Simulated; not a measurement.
## CdSe (P6_3mc): Cd_i (6-fold void), q = 0

Wanted: the geometry of Cd_i (6-fold void) at charge 0 in CdSe (P6_3mc), and the states that it brings. We take a cell of 72 host atoms with 1 Cd put in.

Calculated with an electronic-structure code; plane-wave PAW DFT, r2SCAN; relaxation and single points of a defect supercell.

### Step 1. The starting structure

The cell holds 73 atoms: 37 Cd and 36 Se. Its edges and angles: a = 13.023 Å, b = 13.023 Å, c = 14.159 Å, α = 90.0°, β = 90.0°, γ = 120.0°. It derives from CdSe (space group P6_3mc). Nearest the centre at fractional (0.667, 0.667, 0.344): Cd73 at 0.00 Å, Cd66 at 2.84 Å, Se68 at 2.84 Å, Cd42 at 2.84 Å, Se44 at 2.84 Å, Cd34 at 2.84 Å, Se36 at 2.84 Å, Se67 at 3.34 Å.

Known beforehand: the electronic dielectric constant, (8.02, 8.02, 8.09), and the static one, (11.43, 11.43, 12.09), computed on the host (DFPT, PBEsol, on the r2SCAN cell), and a cell off the functional's own equilibrium shifts the ionic part.

The cell's shortest repeat is 13.0 Å.

Spin is on, and the cell's moment is fixed at 2 μB.

### Step 2. Relaxation, r2SCAN

Random displacements of about 0.05 Å break the site symmetry at the start, so that the relaxation can reach a distorted minimum if there is one. Forces are taken at one point at (¼, ¼, ¼). The moment is locked at 2 μB to get this spin state; other moments, where tried, are runs of their own.

Contents of q0_M2.relax/input.yaml:

```yaml
crystal:
  lattice:
    - [13.02269516, 0.0, 0.0]
    - [-6.51134758, 11.27798483, 0.0]
    - [0.0, 0.0, 14.15932694]
  atoms:
    - { symbol: Cd, position: [0.11111111, 0.22222222, 2.861e-05] }
    - { symbol: Cd, position: [0.22222222, 0.11111111, 0.25002861] }
    - { symbol: Se, position: [0.11111111, 0.22222222, 0.18797139] }
    - { symbol: Se, position: [0.22222222, 0.11111111, 0.43797139] }
    - { symbol: Cd, position: [0.11111111, 0.22222222, 0.50002861] }
    - { symbol: Cd, position: [0.22222222, 0.11111111, 0.75002861] }
    - { symbol: Se, position: [0.11111111, 0.22222222, 0.68797139] }
    - { symbol: Se, position: [0.22222222, 0.11111111, 0.93797139] }
    - { symbol: Cd, position: [0.11111111, 0.55555556, 2.861e-05] }
    - { symbol: Cd, position: [0.22222222, 0.44444444, 0.25002861] }
    - { symbol: Se, position: [0.11111111, 0.55555556, 0.18797139] }
    - { symbol: Se, position: [0.22222222, 0.44444444, 0.43797139] }
    - { symbol: Cd, position: [0.11111111, 0.55555556, 0.50002861] }
    - { symbol: Cd, position: [0.22222222, 0.44444444, 0.75002861] }
    - { symbol: Se, position: [0.11111111, 0.55555556, 0.68797139] }
    - { symbol: Se, position: [0.22222222, 0.44444444, 0.93797139] }
    - { symbol: Cd, position: [0.11111111, 0.88888889, 2.861e-05] }
    - { symbol: Cd, position: [0.22222222, 0.77777778, 0.25002861] }
    - { symbol: Se, position: [0.11111111, 0.88888889, 0.18797139] }
    - { symbol: Se, position: [0.22222222, 0.77777778, 0.43797139] }
    - { symbol: Cd, position: [0.11111111, 0.88888889, 0.50002861] }
    - { symbol: Cd, position: [0.22222222, 0.77777778, 0.75002861] }
    - { symbol: Se, position: [0.11111111, 0.88888889, 0.68797139] }
    - { symbol: Se, position: [0.22222222, 0.77777778, 0.93797139] }
    - { symbol: Cd, position: [0.44444444, 0.22222222, 2.861e-05] }
    - { symbol: Cd, position: [0.55555556, 0.11111111, 0.25002861] }
    - { symbol: Se, position: [0.44444444, 0.22222222, 0.18797139] }
    - { symbol: Se, position: [0.55555556, 0.11111111, 0.43797139] }
    - { symbol: Cd, position: [0.44444444, 0.22222222, 0.50002861] }
    - { symbol: Cd, position: [0.55555556, 0.11111111, 0.75002861] }
    - { symbol: Se, position: [0.44444444, 0.22222222, 0.68797139] }
    - { symbol: Se, position: [0.55555556, 0.11111111, 0.93797139] }
    - { symbol: Cd, position: [0.44444444, 0.55555556, 2.861e-05] }
    - { symbol: Cd, position: [0.55555556, 0.44444444, 0.25002861] }
    - { symbol: Se, position: [0.44444444, 0.55555556, 0.18797139] }
    - { symbol: Se, position: [0.55555556, 0.44444444, 0.43797139] }
    - { symbol: Cd, position: [0.44444444, 0.55555556, 0.50002861] }
    - { symbol: Cd, position: [0.55555556, 0.44444444, 0.75002861] }
    - { symbol: Se, position: [0.44444444, 0.55555556, 0.68797139] }
    - { symbol: Se, position: [0.55555556, 0.44444444, 0.93797139] }
    - { symbol: Cd, position: [0.44444444, 0.88888889, 2.861e-05] }
    - { symbol: Cd, position: [0.55555556, 0.77777778, 0.25002861] }
    - { symbol: Se, position: [0.44444444, 0.88888889, 0.18797139] }
    - { symbol: Se, position: [0.55555556, 0.77777778, 0.43797139] }
    - { symbol: Cd, position: [0.44444444, 0.88888889, 0.50002861] }
    - { symbol: Cd, position: [0.55555556, 0.77777778, 0.75002861] }
    - { symbol: Se, position: [0.44444444, 0.88888889, 0.68797139] }
    - { symbol: Se, position: [0.55555556, 0.77777778, 0.93797139] }
    - { symbol: Cd, position: [0.77777778, 0.22222222, 2.861e-05] }
    - { symbol: Cd, position: [0.88888889, 0.11111111, 0.25002861] }
    - { symbol: Se, position: [0.77777778, 0.22222222, 0.18797139] }
    - { symbol: Se, position: [0.88888889, 0.11111111, 0.43797139] }
    - { symbol: Cd, position: [0.77777778, 0.22222222, 0.50002861] }
    - { symbol: Cd, position: [0.88888889, 0.11111111, 0.75002861] }
    - { symbol: Se, position: [0.77777778, 0.22222222, 0.68797139] }
    - { symbol: Se, position: [0.88888889, 0.11111111, 0.93797139] }
    - { symbol: Cd, position: [0.77777778, 0.55555556, 2.861e-05] }
    - { symbol: Cd, position: [0.88888889, 0.44444444, 0.25002861] }
    - { symbol: Se, position: [0.77777778, 0.55555556, 0.18797139] }
    - { symbol: Se, position: [0.88888889, 0.44444444, 0.43797139] }
    - { symbol: Cd, position: [0.77777778, 0.55555556, 0.50002861] }
    - { symbol: Cd, position: [0.88888889, 0.44444444, 0.75002861] }
    - { symbol: Se, position: [0.77777778, 0.55555556, 0.68797139] }
    - { symbol: Se, position: [0.88888889, 0.44444444, 0.93797139] }
    - { symbol: Cd, position: [0.77777778, 0.88888889, 2.861e-05] }
    - { symbol: Cd, position: [0.88888889, 0.77777778, 0.25002861] }
    - { symbol: Se, position: [0.77777778, 0.88888889, 0.18797139] }
    - { symbol: Se, position: [0.88888889, 0.77777778, 0.43797139] }
    - { symbol: Cd, position: [0.77777778, 0.88888889, 0.50002861] }
    - { symbol: Cd, position: [0.88888889, 0.77777778, 0.75002861] }
    - { symbol: Se, position: [0.77777778, 0.88888889, 0.68797139] }
    - { symbol: Se, position: [0.88888889, 0.77777778, 0.93797139] }
    - { symbol: Cd, position: [0.666667, 0.666667, 0.344] }
  host:
    repeats: [3, 3, 2]
    atoms:
      - { symbol: Cd, position: [0.33333333, 0.66666667, 5.722e-05] }
      - { symbol: Cd, position: [0.66666667, 0.33333333, 0.50005722] }
      - { symbol: Se, position: [0.33333333, 0.66666667, 0.37594278] }
      - { symbol: Se, position: [0.66666667, 0.33333333, 0.87594278] }
basis:
  ecutwfc: 500
  xc_grid: 2
hamiltonian:
  xc: r2scan
  pseudopotentials: { kind: paw, paw: { folder: soft_1 } }
kpoints:
  mp_grid: { grid: [1, 1, 1], shift: [0.25, 0.25, 0.25] }
magnetization:
  spin_polarized: true
  initial_magnetization: 2
  spin_locking: { lock_magnetization: hard }
scf:
  occupations: { method: fixed }
  max_iter: 100
output:
  forces: true
  charged_corrections:
    epsilon: [8.02, 8.02, 8.09]
    static_epsilon: [11.43, 11.43, 12.09]
    defect_position: [0.666667, 0.666667, 0.344]
relax:
  f_tol: 0.02
  max_steps: 80
  random_displacement: { amplitude: 0.05, seed: 2431 }
checkpoint:
  write: "../q0_M2.relax.run"
  compress: false
  write_wavefunctions: true
  write_every: 100000
```

Command:

```console
$ dft run input.yaml --threads 32 --pin off --max-ram 56524MiB --backend cuda --events-out ev --progress --plain --runs-dir out --max-vram 78GiB
```

The program printed:

```text
Warning: This run holds its total moment fixed (magnetization.spin_locking.lock_magnetization: hard) and mixes its density by anderson or broyden (scf.mixing.algorithm, typed or taken by auto). Slabs  [...]
Engine: dft, aarch64-unknown-linux-gnu
[...]
Pseudopotential: Cd, paw, valence charge 20, recommended cutoff 500 eV (meta_gga), soft_1/Cd.paw
Pseudopotential: Se, paw, valence charge 16, recommended cutoff 500 eV (meta_gga), soft_1/Se.paw
Functional definition: r2SCAN
[...]
Crystal: 73 atoms, lattice volume = 2079.577 Å³
Basis set: ecut = 500 eV, 52785 PW (Γ), exchange–correlation on 192×192×216 points (8 copies of the dense FFT grid, shifted against one another)
Bands: 791, of which v1, the nominal top of the filled ones, is band 658 counted from 1 (657 counted from 0)
[...]
k-points: 1
[...]
SCF iter  11: F=-503190.312548 eV  HF=-503190.312544 eV  |F-HF|=4.50e-6  |Δ(HF+E_count)|=   1.38e-5  Δρ=1.27e-5 (↑1.19e-5 ↓1.27e-5)  dr2=7.83e-6  dr2_τ=6.72e-8  dr2_m=5.45e-8  M=2.000 μB ∫|m|=2.124 μB [...]
SCF 1 converged in 11 iterations: F = -503190.312548 eV  dr2 = 7.83e-6
[...]
relax step   1: F+E_penalty+E_count = -503190.31254802 eV  Δ(F+E_penalty+E_count) = +0.000e0 eV  max|allowed force component| = 1.018e0 eV/Å  Δτ_max = 0.0000 Å  (11 SCF iters, dr2 threshold 1.00e-5 eV [...]
[...]
SCF 3 converged in 8 iterations: F = -503191.231083 eV  dr2 = 1.18e-5
[...]
SCF 5 converged in 10 iterations: F = -503191.234128 eV  dr2 = 2.83e-8
relax step   5: F+E_penalty+E_count = -503191.23412772 eV  Δ(F+E_penalty+E_count) = -1.041e-3 eV  max|allowed force component| = 1.167e-2 eV/Å  Δτ_max = 0.0247 Å  (10 SCF iters, accepted)
[...]
SCF 6 converged in 2 iterations: F = -503191.234128 eV  dr2 = 1.78e-8
[...]
SCF converged after 2 iterations
[...]
```

The job ended after 20 s (1 × NVIDIA GB200 with 32 threads of Arm Neoverse V2, shared host; peak memory 6.7 GiB; 56 s of CPU time).

The steps of the relaxation:

```
step  energy less that of the first step (eV)  largest force component (eV/Å)
   1                                   0.0000                          1.0178
   2                                  -0.6558                          0.5765
   3                                  -0.9185                          0.0443
   4                                  -0.9205                          0.0227
   5                                  -0.9216                          0.0117
```

The atoms that moved most (Å, from the sites as typed, ahead of the random displacement, the mean shift of all atoms taken out):

```
atom      dx      dy      dz  length
Cd34   0.014  -0.124  -0.096   0.158
Cd66   0.100   0.044  -0.106   0.152
Cd42  -0.088   0.054  -0.102   0.145
Cd61   0.065  -0.032   0.078   0.106
Cd37  -0.067  -0.035   0.070   0.103
Cd69  -0.010   0.078   0.065   0.102
Cd45  -0.080   0.039   0.044   0.099
Cd29  -0.005  -0.083   0.049   0.097
```

The largest force component ends at 0.0117 eV/Å, within the tolerance of 0.02 eV/Å. The energy fell by 0.92 eV, counted from the randomly displaced start.

Neighbours of Cd73 at the end:

```
atom  distance (Å)
Se68         2.855
Se36         2.857
Se44         2.867
Cd42         3.003
Cd34         3.007
Cd66         3.011
Se35         3.383
Se59         3.406
Cd37         3.408
Se67         3.409
Cd61         3.413
Cd69         3.418
```

### Step 3. Levels and charges at this geometry

Defect states can disperse in a cell of this size, so the energy is taken again at a 2×2×2 shifted mesh, on the relaxed structure. This run also reports how far each state near the gap is spread, and the spin density at the nuclei.

The sampling is now a 2×2×2 shifted mesh.

Contents of q0_M2.point/input.yaml:

```yaml
crystal:
  checkpoint: "../q0_M2.relax.run"
  host: checkpoint
basis:
  ecutwfc: 500
  xc_grid: 2
hamiltonian:
  xc: r2scan
  pseudopotentials: { kind: paw, paw: { folder: soft_1 } }
kpoints:
  mp_grid: { grid: [2, 2, 2], shift: [0.5, 0.5, 0.5] }
magnetization:
  spin_polarized: true
  initial_magnetization: 2
  spin_locking: { lock_magnetization: hard }
scf:
  occupations: { method: fermi_dirac, width: 0.01 }
  max_iter: 100
output:
  forces: true
  eigenvalues: true
  charged_corrections:
    epsilon: [8.02, 8.02, 8.09]
    static_epsilon: [11.43, 11.43, 12.09]
    defect_position: [0.666667, 0.666667, 0.344]
  eigenstates: { localisation: true }
  populations: true
  efg: {}
  band_densities: [{ bands: [v1, v1] }, { bands: [c1, c1] }]
  write_density: true
  write_potential: true
  volumetric_format: npy
  elf: true
checkpoint:
  read: "../q0_M2.relax.run"
  write: "../q0_M2.point.run"
  compress: false
  write_wavefunctions: false
  write_every: 100000
```

The program printed:

```text
[...]
crystal.checkpoint: the structure is that of <dir>, a `relax` run, at its step 5: its result, under r2scan at a charge of 0 e; 73 atoms read, 0 with a starting moment; crystal.structure_sha256 for thi [...]
Cd: output.efg is read without spin–orbit coupling, which moves field gradients at and beside such atoms by some per cent and up to a factor of two; PAW files take it under magnetization.noncollinear  [...]
[...]
Crystal: 73 atoms, lattice volume = 2079.577 Å³
Basis set: ecut = 500 eV, 52785 PW (Γ), exchange–correlation on 192×192×216 points (8 copies of the dense FFT grid, shifted against one another)
[...]
k-points: 4 of 8 (time reversal used)
[...]
SCF iter   1: F=—  HF=-503190.468719 eV  |F-HF|=—  |Δ(HF+E_count)|=         —  Δρ=4.00e-4 (↑3.17e-4 ↓4.00e-4)  dr2=1.14e-2  dr2_τ=5.04e-5  dr2_m=4.86e-4  M=2.000 μB ∫|m|=2.102 μB  β_m=1.20  ethr=9.24e [...]
[...]
SCF 1 converged in 11 iterations: F = -503190.499559 eV  dr2 = 1.12e-8
[...]
SCF converged after 11 iterations
[...]
--- Löwdin populations: 73 sites ---
[...]
spilling = 0.004994 (of n_electrons = 1316.000000)
--- Band densities, each state counted as filled ---
[...]
```

The job ended after 32 s (1 × NVIDIA GB200 with 32 threads; peak memory 8.8 GiB).

Under r2SCAN at a 2×2×2 shifted mesh the largest force component on this structure is 0.05 eV/Å.

From eigenstates.tsv, first k-point; energies on the run's zero. The participation number counts the atoms that a state is spread over, of 73; bands count from 0.

```
spin  band  energy (eV)  occupation  participation  largest share on  share
down   651        6.375        1.00           44.8              Se72   0.04
down   652        6.402        1.00           43.3              Se64   0.05
down   653        6.417        1.00           47.9              Se48   0.04
down   654        6.426        1.00           46.0              Se32   0.04
down   655        6.570        1.00           49.4               Se3   0.03
down   656        6.620        1.00           46.7               Se8   0.04
down   657        8.611        0.00            9.7              Cd73   0.28
down   658        9.235        0.00           64.4              Cd73   0.05
down   659        9.672        0.00           58.8              Cd45   0.04
down   660        9.737        0.00           60.3              Cd37   0.03
down   661        9.945        0.00           55.1              Cd61   0.04
  up   653        6.401        1.00           47.2              Se48   0.04
  up   654        6.412        1.00           45.4              Se32   0.04
  up   655        6.554        1.00           48.8               Se3   0.03
  up   656        6.606        1.00           46.1               Se8   0.04
  up   657        8.198        1.00            8.2              Cd73   0.31
  up   658        9.169        1.00           70.2              Cd73   0.03
  up   659        9.619        0.00           55.0              Cd45   0.04
  up   660        9.692        0.00           60.2              Cd42   0.04
  up   661        9.889        0.00           51.3              Cd61   0.04
  up   662        9.984        0.00           48.0              Cd34   0.06
  up   663       10.085        0.00           59.4              Cd73   0.04
```

Under r2SCAN at the first k-point of a 2×2×2 shifted mesh, the highest filled state is spin up, spread over 70 of 73 atoms, and the lowest empty one, 0.56 eV below it, is spin down, spread over 10 of 73 atoms.

The largest moments in the atoms' spheres: Cd73 0.24, Se44 0.05, Se36 0.05, Se68 0.05, Se59 0.04, Se35 0.04 μB.

Isotropic hyperfine couplings from the contact spin densities (Fermi contact term with core polarisation, no dipolar part), the largest:

```
atom  isotope  distance from the centre (Å)  contact spin density (e/Å³)  A (MHz)
Cd73    111Cd                          0.05                         57.5  -4056.4
Cd21    111Cd                          5.56                         3.74   -263.8
Cd29    111Cd                          5.57                         3.60   -253.6
Cd45    111Cd                          5.58                         3.06   -216.1
Se68     77Se                          2.87                         2.72    172.3
Se36     77Se                          2.89                         2.67    169.1
Se44     77Se                          2.89                         2.51    159.0
Se35     77Se                          3.35                         2.14    135.8
Cd37    111Cd                          3.45                         1.89   -133.4
Cd69    111Cd                          3.45                         1.89   -133.0
```

From the caveats of place-levels on the r2SCAN run of this state at a 2×2×2 shifted mesh, each cut to its opening words:

- charge 0 (2 μB): its moments are held at its close (magnetization.spin_locking), by a field of 0.412 eV a Bohr magneton, and its energy and levels are of the state that this [...]
- charge 0 (2 μB): flagged: stability check not made

### Step 4. Summary of results

```
charge                                                                 : 0
total moment                                                           : 2.00 μB, locked in the input
energy over the lowest state of this charge, uncorrected               : 0.66 eV
energy gained in the first finished relaxation of this state as set up : 0.92 eV, from the start as set up
largest displacement from the places given at the start                : 0.16 Å
neighbours of Cd73                                                     : Se 2.85, Se 2.86, Se 2.87, Cd 3.00, Cd 3.01, Cd 3.01 Å
highest filled state at the first k-point                              : spin up, spread over 70 of 73 atoms
lowest empty state at the first k-point                                : 0.56 eV below it, spin down, spread over 10 of 73 atoms
```

At charge 0 the cell relaxes by 0.92 eV from its start (a figure that depends in part on that start) in its first finished relaxation; after the last one (r2SCAN) atoms stand up to 0.16 Å from the places given at the start; at the first k-point the highest filled state is spread over 70 of 73 atoms and the lowest empty one lies 0.56 eV below it. place-levels (r2SCAN) holds charge 0 at 0 μB (lowest) and 2 μB (0.66 eV over the lowest), and puts (+1/0) at 1.32 eV (with band filling) (no change of the lowest state) and (0/−1) at 1.10 eV (with band filling) (no change of the lowest state) above the valence top, with a gap of 1.10 eV. Another run of this charge, with another spin or start, lies 0.66 eV lower under r2SCAN at a 2×2×2 shifted mesh, so this is not the ground state. The energy fell by 0.922 eV from the randomly displaced start; against the sites as typed, Cd34 ends farthest off, by 0.16 Å, once the mean shift is taken out. Under r2SCAN the spin or a carrier reads as spread out; as far as it is, those hyperfine couplings shrink as the cell grows and aren't those of a centre alone. Limits: r2SCAN makes the gap too small and tends to spread out bound carriers; spin–orbit coupling, which can matter with heavy atoms, is left out.

[Logs are printed without paths, hosts, clocks, repeated set-up lines and the standing remarks that a program may print on its own settings, such as how far it seeks lower states.]

[Hosts, paths, dates, database ids (printed as entryN), source tags and the programs' standing remarks are cut or masked in the printed files.]

[A defect's name tells the site on which it was built; relaxed atoms can leave that site.]

[For some hosts the program warned that the k-mesh of the response run may be too coarse for force constants and the static dielectric constant; such warnings are not shown here.]
